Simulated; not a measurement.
**HfO2: monoclinic against polar orthorhombic under pressure**

Which form of HfO2 has the lower enthalpy, and does pressure change the order? Both are relaxed at the same set pressures.

Calculated with an electronic-structure code, PBEsol, PAW files of the set soft_1, cutoff 600 eV, Fermi–Dirac smearing 0.02 eV, k-mesh 6×6×6, no spin polarisation, no spin-orbit coupling.

The runs at 30 GPa are left out: their cell edges leave the smooth trend of the others, as when the structure changes.

The polar orthorhombic cell takes smearing 0.02 eV and a 6×6×6 mesh.

Near zero pressure the monoclinic cell (P2_1/c, 12 atoms) is a = 5.0966 Å, b = 5.1774 Å, c = 5.2711 Å, α = 90.00°, β = 99.62°, γ = 90.00°; the polar orthorhombic cell (Pca2_1, 12 atoms) is a = 5.2286 Å, b = 5.0178 Å, c = 5.0423 Å, α = 90.00°, β = 90.00°, γ = 90.00°.

```csv
P (GPa),"V, monoclinic (Å³)","V, polar orthorhombic (Å³)",ΔE (meV),ΔH = ΔE + PΔV (meV)
−4,35.005,33.702,60.0,92.5
0,34.283,33.073,61.0,61.0
5,33.296,32.364,56.1,27.0
15,31.398,31.097,17.8,−10.3
20,30.565,30.496,−7.3,−16.0
```

Values are for a formula unit, differences are polar orthorhombic less monoclinic, and 1 GPa Å³ = 6.2415 meV. **Question.** Give ΔH at 10 GPa, a row left out above, and the pressure at which the two forms cross, if they do.

Least squares with ΔH = h0 + h1 P + h2 P² gives h0 = 60.2 meV, h1 = −7.43 meV/GPa and h2 = 0.181 meV/GPa². Since dH/dP = V, the slope should equal ΔV: −1.211 Å³ × 6.2415 = −7.56 meV/GPa at 0 GPa. At 10 GPa the fit gives 4.0 meV. The run itself gives 3.4 meV, so the estimate misses by 0.6 meV; the fitted rows themselves lie up to 0.8 meV off the law.

ΔH passes through zero at 11.1 GPa, above which the polar orthorhombic form is lower. This compares two forms alone, at zero temperature, without vibrations or barriers; other forms may lie lower.

Measured cost of this study's runs, whether or not they are used above (PBEsol, HfO2, 12 atoms, k-mesh 6×6×6, cutoff 600 eV), on shared hosts:

| run | hardware | runs | wall time |
| --- | --- | --- | --- |
| cell relaxation and bands | 4 threads of Arm Neoverse V1 | 6 | 2 to 6.3 min each |
| cell relaxation | 4 threads of Arm Neoverse V1 | 1 | 3.6 min |
| cell relaxation | 4 threads of Intel Xeon 6975P-C (Granite Rapids) | 1 | 84 s |
| cell relaxation and bands | 4 threads of Intel Xeon 6975P-C (Granite Rapids) | 3 | 54 s to 2.2 min each |
| cell relaxation and bands | 4 threads of Intel Xeon Platinum 8175M at 2.50GHz (Skylake/Cascade Lake) | 3 | 4.3 to 4.6 min each |

[Logs are printed without paths, hosts, clocks, repeated set-up lines and the standing remarks that a program may print on its own settings, such as how far it seeks lower states.]
